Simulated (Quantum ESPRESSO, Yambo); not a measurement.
Planning a run of Yambo 5.3.0 on TlCl (Pm-3m). The input:

```
optics
bss
bse
em1s
dipoles
rim_cut
RandQpts= 1000000
RandGvec= 1 RL
Chimod= "HARTREE"
BSKmod= "SEX"
BSEmod= "resonant"
BSSmod= "d"
BSENGexx= 30 Ry
BSENGBlk= 6 Ry
% BSEQptR
 1 | 1 |
%
% BSEBands
 7 | 16 |
%
% BEnRange
 0 | 7 | eV
%
% BDmRange
 0.1 | 0.1 | eV
%
BEnSteps= 141
% BLongDir
 1 | 0 | 0 |
%
% BndsRnXs
 1 | 69 |
%
NGsBlkXs= 6 Ry
% LongDrXs
 1 | 1 | 1 |
%
KfnQPdb= "E < ./gw1/ndb.QP"
WRbsWF
```

The database entry behind the starting cell differs from later determinations by our own check (0.1 to 0.3 % short, probably kX units), so it need not match the best structure at ambient conditions.

```sh
OMP_NUM_THREADS=1 mpirun -n 4 yambo -F bse4.in -J bse4,bse3_W -C bse4 > bse4.log
```

The stored states that it reads are on a 4×4×4 mesh. It takes space group Pm-3m (No. 221, cubic). The conventional cell has a = 3.834 Å, b = 3.834 Å, c = 3.834 Å, α = 90.00°, β = 90.00°, γ = 90.00°. Nearest to Tl lie 8 Cl at 3.32 Å. Nearest to Cl lie 8 Tl at 3.32 Å. Farther neighbours and most contacts between anions are not listed.

Question: How long will it take on 4 MPI ranks of Arm Neoverse V1, shared host, and how much memory?

It took 22 s; on shared hardware allow 11 s to 44 s. Peak host memory was 1.2 GiB.

The kernel grows as the square of the matrix size, and full diagonalisation as its cube.

[Paths, hosts, dates, memory and timing lines, banners, echoed tables and standing remarks are left out of the program output.]

[Logs are printed without paths, hosts, clocks, repeated set-up lines and the standing remarks that a program may print on its own settings, such as how far it seeks lower states.]

[Runs of the session that timed out or met a known fault of the program may be left out.]

[Hosts, paths, dates, database ids (printed as entryN), source tags and the programs' standing remarks are cut or masked in the printed files.]

[This study's Quantum ESPRESSO runs used version 7.5.]
